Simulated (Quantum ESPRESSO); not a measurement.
# Ti (P6_3/mmc): phonons against volume, part 3 of 7

Aim: how the vibrations of Ti shift with volume, and the expansion that follows.

Measurements to reproduce:
- heat capacity C_P per formula unit 25.1 J/mol/K near room temperature (given in “High-Throughput Prediction of Finite-Temperature Properties using the Quasi-Harmonic Approximation”, 2016, arXiv:1603.06924)

Quantum ESPRESSO 7.5; DFT PBEsol, scalar-relativistic, plane waves, GBRV ultrasoft pseudopotentials.

So far. Step 2 (A first coarse run): The start is under -5.7 GPa at this level and looks like a metal on this mesh. Step 3 (Relaxation): After the last step pw.x solved the final cell once more on a basis chosen for it, which moves the energy without moving the atoms.

## (4) Ground state at this cell

A tight ground state at this cell gives the energy and pressure of this member.

Contents of scf.in:

```
&control
   calculation = 'scf'
   prefix = 'x'
   outdir = './tmp'
   pseudo_dir = './pseudo'
   tprnfor = .true.
   tstress = .true.
/
&system
   ibrav = 0
   nat = 2
   ntyp = 1
   ecutwfc = 40.0
   ecutrho = 240.0
   occupations = 'smearing'
   smearing = 'mv'
   degauss = 0.02
/
&electrons
   conv_thr = 1.0d-12
   mixing_beta = 0.7
   electron_maxstep = 100
/
ATOMIC_SPECIES
 Ti     47.8670  Ti.upf
CELL_PARAMETERS angstrom
     2.901716637    0.000000000    0.000000000
    -1.450858318    2.512960322    0.000000000
     0.000000000    0.000000000    4.583676163
ATOMIC_POSITIONS crystal
 Ti     0.333333333   0.666666667   0.250000000
 Ti     0.666666667   0.333333333   0.750000000
K_POINTS automatic
 16 16 8 0 0 0
```

Command:

```
> OMP_NUM_THREADS=1 mpirun -n 8 pw.x -nk 8 -in scf.in > scf.out
```

Output:

```text
[banner, memory and clock lines left out]
Program PWSCF v.7.5

     Message from routine setup:
     using ibrav=0 with symmetry is DISCOURAGED, use correct ibrav instead

     G-vector sticks info

     bravais-lattice index     =            0
     lattice parameter (alat)  =       5.4834  a.u.
     unit-cell volume          =     225.5543 (a.u.)^3
     number of atoms/cell      =            2
     number of atomic types    =            1
     number of electrons       =        24.00
     number of Kohn-Sham states=           16
     kinetic-energy cutoff     =      40.0000  Ry
     charge density cutoff     =     240.0000  Ry
     scf convergence threshold =      1.0E-12
     mixing beta               =       0.7000
     number of iterations used =            8  plain     mixing
     Exchange-correlation= SLA  PW   PSX  PSC
                           (   1   4  10   8   0   0   0)

     celldm(1)=   5.483450  celldm(2)=   0.000000  celldm(3)=   0.000000
     celldm(4)=   0.000000  celldm(5)=   0.000000  celldm(6)=   0.000000

     crystal axes: (cart. coord. in units of alat)
               a(1) = (   1.000000   0.000000   0.000000 )
               a(2) = (  -0.500000   0.866025   0.000000 )
               a(3) = (   0.000000   0.000000   1.579643 )

     reciprocal axes: (cart. coord. in units 2 pi/alat)
               b(1) = (  1.000000  0.577350 -0.000000 )
               b(2) = (  0.000000  1.154701  0.000000 )
               b(3) = (  0.000000 -0.000000  0.633054 )

     PseudoPot. # 1 for Ti read from file:
     ./pseudo/Ti.upf
     Pseudo is Ultrasoft + core correction, Zval = 12.0
     Using radial grid of  851 points,  6 beta functions with:
                l(1) =   0
                l(2) =   0
                l(3) =   1
                l(4) =   1
                l(5) =   2
                l(6) =   2
     Q(r) pseudized with  6 coefficients,  rinner =    1.000   1.000   1.000
                                                       1.000   1.000

     atomic species   valence    mass     pseudopotential
     Ti               12.00    47.86700     Ti( 1.00)

     24 Sym. Ops., with inversion, found (12 have fractional translation)

   Cartesian axes

     site n.     atom                  positions (alat units)
         1        Ti     tau(   1) = (  -0.0000000   0.5773503   0.3949107  )
         2        Ti     tau(   2) = (   0.5000000   0.2886751   1.1847322  )

     number of k points=   150  Marzari-Vanderbilt smearing, width (Ry)=  0.0200

     Number of k-points >= 100: set verbosity='high' to print them.

     Dense  grid:    14245 G-vectors     FFT dimensions: (  27,  27,  48)

     Smooth grid:     7703 G-vectors     FFT dimensions: (  24,  24,  36)

     Check: negative core charge=   -0.000011

     Initial potential from superposition of free atoms

     starting charge      21.9999, renormalised to      24.0000

     negative rho (up, down):  2.924E-03 0.000E+00
     Starting wfcs are   20 randomized atomic wfcs

     per-process dynamical memory:    18.0 Mb

     Self-consistent Calculation

     iteration #  1     ecut=    40.00 Ry     beta= 0.70
     Davidson diagonalization with overlap
     ethr =  1.00E-02,  avg # of iterations =  3.7

     negative rho (up, down):  2.989E-03 0.000E+00

     total energy              =    -237.83198119 Ry
     estimated scf accuracy    <       1.21201130 Ry

     iteration #  2     ecut=    40.00 Ry     beta= 0.70
     Davidson diagonalization with overlap
     ethr =  5.05E-03,  avg # of iterations =  3.2

     negative rho (up, down):  2.280E-03 0.000E+00

     total energy              =    -238.18220757 Ry
     estimated scf accuracy    <       0.45295849 Ry

     iteration #  3     ecut=    40.00 Ry     beta= 0.70
     Davidson diagonalization with overlap
     ethr =  1.89E-03,  avg # of iterations =  2.1

     negative rho (up, down):  2.090E-03 0.000E+00

     total energy              =    -238.28862529 Ry
     estimated scf accuracy    <       0.00036473 Ry

     iteration #  4     ecut=    40.00 Ry     beta= 0.70
     Davidson diagonalization with overlap
     ethr =  1.52E-06,  avg # of iterations =  8.3

     negative rho (up, down):  2.090E-03 0.000E+00

     total energy              =    -238.29047470 Ry
     estimated scf accuracy    <       0.00219914 Ry

     iteration #  5     ecut=    40.00 Ry     beta= 0.70
     Davidson diagonalization with overlap
     ethr =  1.52E-06,  avg # of iterations =  3.7

     negative rho (up, down):  2.106E-03 0.000E+00

     total energy              =    -238.29069687 Ry
     estimated scf accuracy    <       0.00012709 Ry

     iteration #  6     ecut=    40.00 Ry     beta= 0.70
     Davidson diagonalization with overlap
     ethr =  5.30E-07,  avg # of iterations =  2.4

     negative rho (up, down):  2.111E-03 0.000E+00

     total energy              =    -238.29071069 Ry
     estimated scf accuracy    <       0.00000930 Ry

     iteration #  7     ecut=    40.00 Ry     beta= 0.70
     Davidson diagonalization with overlap
     ethr =  3.87E-08,  avg # of iterations =  4.2

     negative rho (up, down):  2.111E-03 0.000E+00

     total energy              =    -238.29071535 Ry
     estimated scf accuracy    <       0.00000148 Ry

     iteration #  8     ecut=    40.00 Ry     beta= 0.70
     Davidson diagonalization with overlap
     ethr =  6.15E-09,  avg # of iterations =  2.4

     negative rho (up, down):  2.111E-03 0.000E+00

     total energy              =    -238.29071544 Ry
     estimated scf accuracy    <       0.00000018 Ry

     iteration #  9     ecut=    40.00 Ry     beta= 0.70
     Davidson diagonalization with overlap
     ethr =  7.34E-10,  avg # of iterations =  4.1

     negative rho (up, down):  2.111E-03 0.000E+00

     total energy              =    -238.29071549 Ry
     estimated scf accuracy    <          1.0E-10 Ry

     iteration # 10     ecut=    40.00 Ry     beta= 0.70
     Davidson diagonalization with overlap
     ethr =  4.23E-13,  avg # of iterations =  7.3

     negative rho (up, down):  2.111E-03 0.000E+00

     total energy              =    -238.29071549 Ry
     estimated scf accuracy    <          2.7E-10 Ry

     iteration # 11     ecut=    40.00 Ry     beta= 0.70
     Davidson diagonalization with overlap
     ethr =  4.23E-13,  avg # of iterations =  1.1

     negative rho (up, down):  2.111E-03 0.000E+00

     total energy              =    -238.29071549 Ry
     estimated scf accuracy    <          1.6E-10 Ry

     iteration # 12     ecut=    40.00 Ry     beta= 0.70
     Davidson diagonalization with overlap
     ethr =  4.23E-13,  avg # of iterations =  2.7

     negative rho (up, down):  2.111E-03 0.000E+00

     total energy              =    -238.29071549 Ry
     estimated scf accuracy    <          3.1E-12 Ry

     iteration # 13     ecut=    40.00 Ry     beta= 0.70
     Davidson diagonalization with overlap
     ethr =  1.00E-13,  avg # of iterations =  2.1

     negative rho (up, down):  2.111E-03 0.000E+00

     End of self-consistent calculation

     Number of k-points >= 100: set verbosity='high' to print the bands.

     the Fermi energy is    13.8775 ev

!    total energy              =    -238.29071549 Ry
     estimated scf accuracy    <          2.6E-14 Ry
     smearing contrib. (-TS)   =       0.00002136 Ry
     internal energy E=F+TS    =    -238.29073685 Ry

     The total energy is F=E-TS. E is the sum of the following terms:
     one-electron contribution =     -77.71375783 Ry
     hartree contribution      =      47.34005012 Ry
     xc contribution           =     -35.78169899 Ry
     ewald contribution        =    -172.13533016 Ry

     convergence has been achieved in  13 iterations

     negative rho (up, down):  2.111E-03 0.000E+00

     Forces acting on atoms (cartesian axes, Ry/au):

     atom    1 type  1   force =     0.00000000    0.00000000    0.00000000
     atom    2 type  1   force =     0.00000000    0.00000000    0.00000000

     Total force =     0.000000     Total SCF correction =     0.000000

     Computing stress (Cartesian axis) and pressure

     negative rho (up, down):  2.111E-03 0.000E+00
          total   stress  (Ry/bohr**3)                   (kbar)     P=       -0.08
  -0.00000091   0.00000000  -0.00000000           -0.13        0.00       -0.00
   0.00000000  -0.00000091   0.00000000            0.00       -0.13        0.00
   0.00000000   0.00000000   0.00000018            0.00        0.00        0.03

     XML data file, charge density, pseudopotentials, collected wavefunctions
```

Wall time 7.4 s (8 MPI ranks of Arm Neoverse V2, shared host); 58 s of CPU time.

On a basis chosen for the relaxed cell the pressure is -0.0077 GPa, small enough for phonons.

(Continued in part 4 of 7.)

[Logs are printed without paths, hosts, clocks, repeated set-up lines and the standing remarks that a program may print on its own settings, such as how far it seeks lower states.]

[Hosts, paths, dates, database ids (printed as entryN), source tags and the programs' standing remarks are cut or masked in the printed files.]

[A step with changed settings may run another functional than the one named; its input shows which.]

[Pressures of single members of a volume series are the stress at the run's cutoff; with an incomplete basis they can lie off −dE/dV of the same runs, and they are not shown converged.]
